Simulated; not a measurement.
# V_O (+2) in a 54-atom cell of CaO (Fm-3m)

Wanted: the geometry of V_O at charge +2 in CaO (Fm-3m), and the states that it brings. We take a cell of 54 host atoms with 1 O taken out.

Main program and level: unnamed code; plane-wave PAW DFT, r2SCAN; relaxation and single points of a defect supercell at fixed charge in a uniform background.

## 1. The starting structure

The cell holds 53 atoms: 27 Ca and 26 O. Its edges and angles: a = 9.867 Å, b = 9.867 Å, c = 9.867 Å, α = 60.0°, β = 60.0°, γ = 60.0°. It derives from CaO (space group Fm-3m). Nearest the centre at fractional (0.500, 0.500, 0.500): Ca46 at 2.33 Å, Ca50 at 2.33 Å, Ca34 at 2.33 Å, Ca28 at 2.33 Å, Ca44 at 2.33 Å, Ca32 at 2.33 Å, O31 at 3.29 Å, O22 at 3.29 Å. The cell carries charge +2.

Structure file:

```xyz
53
Lattice="0.0000 6.9773 6.9773 6.9773 0.0000 6.9773 6.9773 6.9773 0.0000" Properties=species:S:1:pos:R:3 pbc="T T T"
Ca    0.0000    0.0000    0.0000
O     2.3258    2.3258    2.3258
Ca    2.3258    2.3258    0.0000
O     4.6515    4.6515    2.3258
Ca    4.6515    4.6515    0.0000
O     6.9773    6.9773    2.3258
Ca    2.3258    0.0000    2.3258
O     4.6515    2.3258    4.6515
Ca    4.6515    2.3258    2.3258
O     6.9773    4.6515    4.6515
Ca    6.9773    4.6515    2.3258
O     9.3030    6.9773    4.6515
Ca    4.6515    0.0000    4.6515
O     6.9773    2.3258    6.9773
Ca    6.9773    2.3258    4.6515
O     9.3030    4.6515    6.9773
Ca    9.3030    4.6515    4.6515
O    11.6288    6.9773    6.9773
Ca    0.0000    2.3258    2.3258
O     2.3258    4.6515    4.6515
Ca    2.3258    4.6515    2.3258
O     4.6515    6.9773    4.6515
Ca    4.6515    6.9773    2.3258
O     6.9773    9.3030    4.6515
Ca    2.3258    2.3258    4.6515
O     4.6515    4.6515    6.9773
Ca    4.6515    4.6515    4.6515
Ca    6.9773    6.9773    4.6515
O     9.3030    9.3030    6.9773
Ca    4.6515    2.3258    6.9773
O     6.9773    4.6515    9.3030
Ca    6.9773    4.6515    6.9773
O     9.3030    6.9773    9.3030
Ca    9.3030    6.9773    6.9773
O    11.6288    9.3030    9.3030
Ca    0.0000    4.6515    4.6515
O     2.3258    6.9773    6.9773
Ca    2.3258    6.9773    4.6515
O     4.6515    9.3030    6.9773
Ca    4.6515    9.3030    4.6515
O     6.9773   11.6288    6.9773
Ca    2.3258    4.6515    6.9773
O     4.6515    6.9773    9.3030
Ca    4.6515    6.9773    6.9773
O     6.9773    9.3030    9.3030
Ca    6.9773    9.3030    6.9773
O     9.3030   11.6288    9.3030
Ca    4.6515    4.6515    9.3030
O     6.9773    6.9773   11.6288
Ca    6.9773    6.9773    9.3030
O     9.3030    9.3030   11.6288
Ca    9.3030    9.3030    9.3030
O    11.6288   11.6288   11.6288
```

Screening for the image-charge correction: ε∞ = 3.85, ε0 = 16.67, computed on the host (DFPT, PBEsol, on the r2SCAN cell), and a cell off the functional's own equilibrium shifts the ionic part.

The relaxed host is scaled by −3.0 % along all axes; the dielectric constants are those of the unstrained host.

The cell's shortest repeat is 9.9 Å.

## 2. Relaxing the atoms, r2SCAN

Random displacements of about 0.05 Å break the site symmetry at the start, so that the relaxation can reach a distorted minimum if there is one. Forces are taken at one point at (¼, ¼, ¼). The cell holds 2 electrons fewer than the neutral one, with a uniform background that keeps it neutral on the whole.

The input, qp2.relax/input.yaml:

```yaml
crystal:
  lattice:
    - [0.0, 2.32576162, 2.32576162]
    - [2.32576162, 0.0, 2.32576162]
    - [2.32576162, 2.32576162, 0.0]
  atoms:
    - { symbol: Ca, position: [0.0, 0.0, 0.0] }
    - { symbol: O, position: [0.5, 0.5, 0.5] }
  supercell: [3, 3, 3]
  defects: [{ vacancy: 27 }]
total_charge: 2
basis:
  ecutwfc: 500
  xc_grid: 2
hamiltonian:
  xc: r2scan
  pseudopotentials: { kind: paw, paw: { folder: soft_1 } }
kpoints:
  mp_grid: { grid: [1, 1, 1], shift: [0.25, 0.25, 0.25] }
scf:
  occupations: { method: fixed }
  max_iter: 80
output:
  forces: true
  charged_corrections: { epsilon: 3.85, static_epsilon: 16.67 }
relax:
  f_tol: 0.02
  max_steps: 80
  random_displacement: { amplitude: 0.05, seed: 620 }
checkpoint:
  write: "../qp2.relax.run"
  compress: false
  write_wavefunctions: true
  write_every: 100000
```

Started as:

```sh
> dft run input.yaml --threads 4 --pin off --max-ram 15073MiB --backend cpu --events-out ev --progress --plain --runs-dir out
```

Numbers of over 12 decimals in the logs are rounded to 6 here.

The program printed:

```text
[... repeated set-up lines and file paths are left out, and long positions are rounded to six places ...]
Engine: dft, aarch64-unknown-linux-gnu
Pseudopotentials: kind: paw
Pseudopotential: Ca, paw, valence charge 10, recommended cutoff 500 eV (meta_gga), soft_1/Ca.paw
Pseudopotential: O, paw, valence charge 6, recommended cutoff 500 eV (meta_gga), soft_1/O.paw
Functional definition: r2SCAN
  parameter k0 = 0.174
  parameter k1 = 0.065
  parameter a1 = 4.9479
  exchange = r2scan_x(k0 = k0, k1 = k1, a1 = a1)
  correlation = r2scan_c
Crystal: 53 atoms, lattice volume = 679.343 Å³
Basis set: ecut = 500 eV, 17153 PW (Γ), exchange–correlation on 144×144×144 points (8 copies of the dense FFT grid, shifted against one another)
Bands: 265, of which v1, the nominal top of the filled ones, is band 212 counted from 1 (211 counted from 0)
Symmetry: 1 space group operations
k-points: 1
Non-local potential: Ca, projectors of the file, l = 0: 3, l = 1: 2, l = 2: 2
Non-local potential: O, projectors of the file, l = 0: 2, l = 1: 2, l = 2: 1
PAW form: soft (Blöchl's): semilocal exchange-correlation on the pseudo side does not see the compensation charge
PAW frozen core: Ca, regenerated for the run's functional (the file was generated under x = pbe(κ = 0.804, μ = 0.219515), c = pbe(β = 0.066725))
PAW frozen core: O, regenerated for the run's functional (the file was generated under x = pbe(κ = 0.804, μ = 0.219515), c = pbe(β = 0.066725))
PAW one-centre angular grid: Ca, 302 points (default); XC on 160 Gauss nodes
PAW one-centre angular grid: O, 302 points (default); XC on 160 Gauss nodes
Initial density: superposition of atomic densities (chi_scale 0.1, normalization cell, long waves kept (reshape's long-wave potential 0.31 eV rms))
Initial wavefunctions: pseudopotential atomic-orbital guess
Functional: x = r2scan, c = r2scan; τ floored in thin density (d = 2e-4 eV/Å³)
SCF iter   1: F=—  HF=-64087.844231 eV  |F-HF|=—  |Δ(HF+E_count)|=         —  Δρ=8.29e-2  dr2=4.23e1  dr2_τ=1.42e0  ethr=3.10e-3  ⟨swp⟩=5.0  Hψ=835  notcnv=0  defer=52
preconditioner: auto → Resta (q_TF=auto, 2.522 Å⁻¹)  ε∞=3.1  [insulator: Δε(μ)=0.880 eV  Ē_g=18.751 eV  n_scr=168 (ndim 8)  ℏωp=27.4 eV  f_vac=0.000  ε∞_Penn≈3.1]
SCF iter   2: F=—  HF=-64083.731019 eV  |F-HF|=—  |Δ(HF+E_count)|=    4.11e0  Δρ=3.64e-2  dr2=1.08e1  dr2_τ=1.14e0  ethr=3.10e-3  ⟨swp⟩=7.0  Hψ=514  notcnv=0  defer=51
SCF iter   3: F=—  HF=-64083.460100 eV  |F-HF|=—  |Δ(HF+E_count)|=   2.71e-1  Δρ=1.85e-2  dr2=2.25e0  dr2_τ=2.24e-1  ethr=2.56e-3  ⟨swp⟩=5.0  Hψ=358  notcnv=0  defer=50
SCF iter   4: F=—  HF=-64084.199545 eV  |F-HF|=—  |Δ(HF+E_count)|=   7.39e-1  Δρ=5.15e-3  dr2=1.26e-1  dr2_τ=1.22e-2  ethr=5.30e-4  ⟨swp⟩=5.0  Hψ=436  notcnv=0  defer=52
SCF iter   5: F=—  HF=-64084.249074 eV  |F-HF|=—  |Δ(HF+E_count)|=   4.95e-2  Δρ=2.95e-3  dr2=4.86e-2  dr2_τ=5.94e-3  ethr=2.96e-5  ⟨swp⟩=5.0  Hψ=477  notcnv=0  defer=51
SCF iter   6: F=—  HF=-64084.239906 eV  |F-HF|=—  |Δ(HF+E_count)|=   9.17e-3  Δρ=6.09e-4  dr2=2.29e-3  dr2_τ=2.36e-4  ethr=1.15e-5  ⟨swp⟩=2.0  Hψ=322  notcnv=0  defer=51
SCF iter   7: F=—  HF=-64084.240389 eV  |F-HF|=—  |Δ(HF+E_count)|=   4.83e-4  Δρ=2.18e-4  dr2=3.51e-4  dr2_τ=2.97e-5  ethr=5.39e-7  ⟨swp⟩=5.0  Hψ=482  notcnv=0  defer=51
SCF iter   8: F=—  HF=-64084.240403 eV  |F-HF|=—  |Δ(HF+E_count)|=   1.37e-5  Δρ=1.31e-4  dr2=1.09e-4  dr2_τ=1.01e-5  ethr=8.29e-8  ⟨swp⟩=2.0  Hψ=403  notcnv=0  defer=51
SCF iter   9: F=-64084.240386 eV  HF=-64084.240387 eV  |F-HF|=6.02e-7  |Δ(HF+E_count)|=   1.60e-5  Δρ=3.08e-5  dr2=8.56e-6  dr2_τ=5.68e-7  ethr=2.36e-9  ⟨swp⟩=3.0  Hψ=845  notcnv=0
SCF 1 converged in 9 iterations: F = -64084.240386 eV  dr2 = 8.56e-6
  greatest PAW one-centre occupation: 0.995 electrons in one spin orbital (limit 2), on the Ca atom at site 8 (counted from 0), in its partial waves of l = 0
relax step   1: F+E_penalty+E_count = -64084.24038639 eV  Δ(F+E_penalty+E_count) = +0.000e0 eV  max|allowed force component| = 2.828e0 eV/Å  Δτ_max = 0.0000 Å  (9 SCF iters, dr2 threshold 1.00e-5 eV, accepted)
[... the SCF cycles and remarks between the steps are left out from here to the last step ...]
relax step   2: F+E_penalty+E_count = -64086.35984075 eV  Δ(F+E_penalty+E_count) = -2.119e0 eV  max|allowed force component| = 4.412e-1 eV/Å  Δτ_max = 0.1974 Å  (6 SCF iters, dr2 threshold 1.00e-4 eV, accepted)
relax step   3: F+E_penalty+E_count = -64086.54906283 eV  Δ(F+E_penalty+E_count) = -1.892e-1 eV  max|allowed force component| = 6.055e-2 eV/Å  Δτ_max = 0.0550 Å  (6 SCF iters, dr2 threshold 1.22e-5 eV, accepted)
SCF iter   1: F=—  HF=-64086.548997 eV  |F-HF|=—  |Δ(HF+E_count)|=         —  Δρ=4.81e-4  dr2=1.70e-3  dr2_τ=1.43e-2  ethr=2.91e-6  ⟨swp⟩=5.0  Hψ=629  notcnv=0  defer=50
SCF iter   2: F=—  HF=-64086.551804 eV  |F-HF|=—  |Δ(HF+E_count)|=   2.81e-3  Δρ=2.16e-4  dr2=3.05e-4  dr2_τ=3.96e-5  ethr=4.00e-7  ⟨swp⟩=2.0  Hψ=498  notcnv=0  defer=50
SCF iter   3: F=—  HF=-64086.551719 eV  |F-HF|=—  |Δ(HF+E_count)|=   8.51e-5  Δρ=9.75e-5  dr2=5.67e-5  dr2_τ=9.67e-6  ethr=7.19e-8  ⟨swp⟩=2.0  Hψ=401  notcnv=0  defer=49
SCF iter   4: F=—  HF=-64086.551048 eV  |F-HF|=—  |Δ(HF+E_count)|=   6.70e-4  Δρ=2.87e-5  dr2=3.67e-6  dr2_τ=5.80e-7  ethr=1.34e-8  ⟨swp⟩=2.0  Hψ=319  notcnv=0  defer=49
SCF iter   5: F=—  HF=-64086.551050 eV  |F-HF|=—  |Δ(HF+E_count)|=   1.80e-6  Δρ=5.58e-6  dr2=1.72e-7  dr2_τ=3.74e-8  ethr=8.65e-10  ⟨swp⟩=2.0  Hψ=428  notcnv=0  defer=49
SCF iter   6: F=-64086.551050 eV  HF=-64086.551050 eV  |F-HF|=2.59e-9  |Δ(HF+E_count)|=   5.53e-8  Δρ=2.70e-6  dr2=3.47e-8  dr2_τ=4.17e-9  ethr=2.36e-11  ⟨swp⟩=4.0  Hψ=735  notcnv=0
SCF 4 converged in 6 iterations: F = -64086.551050 eV  dr2 = 3.47e-8
relax step   4: F+E_penalty+E_count = -64086.55105028 eV  Δ(F+E_penalty+E_count) = -1.987e-3 eV  max|allowed force component| = 2.559e-3 eV/Å  Δτ_max = 0.0055 Å  (6 SCF iters, accepted)
NSCF: frozen V_eff on 1 k-points
the band table was solved once a step of the walk had ended and its energy, with any forces and stress, was formed, with the checks that follow a solve (1202 applications of the Hamiltonian). They found nothing against the state; [...]
iter 1 solved again at ethr=8.18e-12 eV; its pass at ethr=3.10e-3 eV (dr2=3.47e-8 eV) is discarded
SCF iter   1: F=—  HF=-64086.551050 eV  |F-HF|=—  |Δ(HF+E_count)|=         —  Δρ=2.70e-6  dr2=3.47e-8  dr2_τ=4.16e-9  ethr=8.18e-12  ⟨swp⟩=1.0  Hψ=736  notcnv=0
SCF iter   2: F=-64086.551050 eV  HF=-64086.551050 eV  |F-HF|=4.10e-9  |Δ(HF+E_count)|=   4.50e-9  Δρ=1.23e-6  dr2=7.30e-9  dr2_τ=1.30e-9  ethr=8.18e-12  ⟨swp⟩=3.0  Hψ=559  notcnv=0
SCF 5 converged in 2 iterations: F = -64086.551050 eV  dr2 = 7.30e-9
NSCF: frozen V_eff on 1 k-points
the band table was solved once a step of the walk had ended and its energy, with any forces and stress, was formed, with the checks that follow a solve (868 applications of the Hamiltonian). They found nothing against the state; [...]
SCF converged after 2 iterations
Free energy (F): -64086.551050 eV
Harris-Foulkes:  -64086.551050 eV  (|F-HF|=4.10e-9)
Internal energy: -64086.551050 eV  (E = F + TS)
E sigma→0 (E₀):  -64086.551050 eV
Fermi energy:    8.370309 eV
--- Per-component energies (eV) ---
  E_band       = -2563.251965
  E_kinetic    = 11420.728558
  E_local      = -23152.674480  (includes V_loc(G=0)·N_el)
  E_nonlocal   = 3772.426073
  E_hartree    = 7797.131014
  E_xc         = -5341.105982
  E_vxc        = -7600.950955  (∫ρ·V_xc dr)
  E_paw        = -27811.676463  (= ΣΔE_a)
  E_vpaw       = -3059.648787  (= ΣTr[D̂ρ^β])
  E_aug_tail   = 0.007316  (compensation charges beyond the density's cutoff)
  E_vtau       = 462.598146  (kinetic-family band-sum trace: ∫τ·v_τ [+ j·A + Jᵃ·Aᵃ] dr)
  E_ewald      = -30764.598648
  E_core_change = -6.788439  (= ΣΔE_core)
  E_smearing   = -0.000000  (= −TS)
  E_closure    = 0.000000  (closes the sum)
  E_deformation_potential = 42.045099  (in the stress; not in F)
  Σ components = -64086.551050   (vs F -64086.551050, Δ=0.00e0)
--- Forces (eV/Å), atoms counted from 1 ---
  atom   1  Ca    -0.00070397    -0.00031734     0.00115378
  atom   2  O      0.00080650     0.00010890     0.00009604
  [... 9 atoms left out ...]
  atom  12  O      0.00135602     0.00006155    -0.00032710
  [... 11 atoms left out ...]
  atom  24  O      0.00109656    -0.00041170    -0.00003771
  [... 3 atoms left out ...]
  atom  28  Ca    -0.00222526     0.00006844     0.00258760
  atom  29  O     -0.00018921    -0.00209338    -0.00026515
  [... 2 atoms left out ...]
  atom  32  Ca    -0.00223275     0.00178839    -0.00038369
  [... 1 atom left out ...]
  atom  34  Ca    -0.00205594    -0.00139757     0.00000604
  [... 9 atoms left out ...]
  atom  44  Ca     0.00148704    -0.00052221    -0.00009047
  atom  45  O     -0.00102060    -0.00001344     0.00017353
  atom  46  Ca    -0.00287619    -0.00169189    -0.00067679
  [... 3 atoms left out ...]
  atom  50  Ca    -0.00119735    -0.00075463    -0.00168611
  [... 3 atoms left out ...]
  max |Σ_I F_I| component: 1.65e-2 eV/Å
--- Charged-cell corrections in eV (Makov–Payne, q = +2.000 e, ε = 16.670) ---
  F (periodic)     = -64086.551050  (uncorrected; the corrections below are reported, never added to it)
  E_corr1          = +0.567618  (monopole, q²α_M/2εL)
  F Makov-Payne    = -64085.983432  (F + E_corr1; no measured alignment; for a localised charge, not one spread in a band: unchecked)
  no potential alignment in this run, which stands beside a crystal: run the host's input off dft write-host-input, and read the two finished runs by dft place-levels (neither reads a slab, a wire or a sheet, whose cell leaves a vacuum)
--- Band table (eV) ---
  k-point 0: bands = ["-30.4005", "-30.3702", "-30.3670", "-30.3668", [... 257 left out ...] "17.2839", "17.3251", "17.3251", "17.3955"]
--- Relaxed structure (4 steps of the walk, 4 accepted, 0 SCFs on fresh bases) ---
  F+E_penalty+E_count = -64086.55105028 eV   max|allowed force component| = 2.559e-3 eV/Å
  atoms:
    - { symbol: Ca, position: [0.000598, -0.000228, -0.000416] }
    - { symbol: O, position: [0.166797, 0.165976, 0.165761] }
    [... 9 atoms left out ...]
    - { symbol: O, position: [0.173094, 0.499775, 0.827090] }
    [... 11 atoms left out ...]
    - { symbol: O, position: [0.500608, 0.172249, 0.827087] }
    [... 3 atoms left out ...]
    - { symbol: Ca, position: [0.323086, 0.322302, 0.677134] }
    - { symbol: O, position: [0.500587, 0.499762, 0.827038] }
    [... 2 atoms left out ...]
    - { symbol: Ca, position: [0.323097, 0.677325, 0.322119] }
    [... 1 atom left out ...]
    - { symbol: Ca, position: [0.323059, 0.677265, 0.677083] }
    [... 9 atoms left out ...]
    - { symbol: Ca, position: [0.678123, 0.322293, 0.322102] }
    - { symbol: O, position: [0.828004, 0.499768, 0.499574] }
    - { symbol: Ca, position: [0.678059, 0.322264, 0.677086] }
    [... 3 atoms left out ...]
    - { symbol: Ca, position: [0.678064, 0.677275, 0.322063] }
    [... 3 atoms left out ...]
```

Elapsed: 57 s, on 4 threads of Arm Neoverse V2, shared host; peak memory 1.7 GiB; 3.6 min of CPU time.

The steps of the relaxation:

| step | energy less that of the first step (eV) | largest force component (eV/Å) |
| --- | --- | --- |
| 1 | 0.0000 | 2.8282 |
| 2 | -2.1195 | 0.4412 |
| 3 | -2.3087 | 0.0606 |
| 4 | -2.3107 | 0.0026 |

The atoms that moved most (Å, from the sites as typed, ahead of the random displacement, the mean shift of all atoms taken out):

| atom | dx | dy | dz | length |
| --- | --- | --- | --- | --- |
| Ca34 | 0.151 | 0.000 | 0.000 | 0.151 |
| Ca28 | 0.001 | 0.000 | -0.151 | 0.151 |
| Ca46 | 0.000 | 0.151 | 0.000 | 0.151 |
| Ca50 | 0.000 | 0.000 | 0.151 | 0.151 |
| Ca44 | -0.151 | 0.000 | 0.000 | 0.151 |
| Ca32 | 0.001 | -0.151 | 0.000 | 0.151 |
| O22 | 0.041 | 0.000 | 0.042 | 0.059 |
| O45 | 0.000 | -0.041 | -0.041 | 0.059 |

The largest force component ends at 0.0026 eV/Å, within the tolerance of 0.02 eV/Å. The energy fell by 2.31 eV, counted from the randomly displaced start.

The atoms nearest to the centre after the run:

| atom | distance (Å) |
| --- | --- |
| Ca34 | 2.472 |
| Ca28 | 2.474 |
| Ca32 | 2.475 |
| Ca46 | 2.478 |
| Ca50 | 2.479 |
| Ca44 | 2.481 |
| O12 | 3.227 |
| O16 | 3.228 |
| O10 | 3.228 |
| O29 | 3.229 |
| O33 | 3.229 |
| O24 | 3.231 |
| O22 | 3.232 |
| O31 | 3.233 |
| O26 | 3.233 |
| O45 | 3.233 |

(Part 1 of 2 ends here.)

[Logs are printed without paths, hosts, clocks, repeated set-up lines and the standing remarks that a program may print on its own settings, such as how far it seeks lower states.]

[Hosts, paths, dates, database ids (printed as entryN), source tags and the programs' standing remarks are cut or masked in the printed files.]

[A defect's name tells the site on which it was built; relaxed atoms can leave that site.]

[For some hosts the program warned that the k-mesh of the response run may be too coarse for force constants and the static dielectric constant; such warnings are not shown here.]
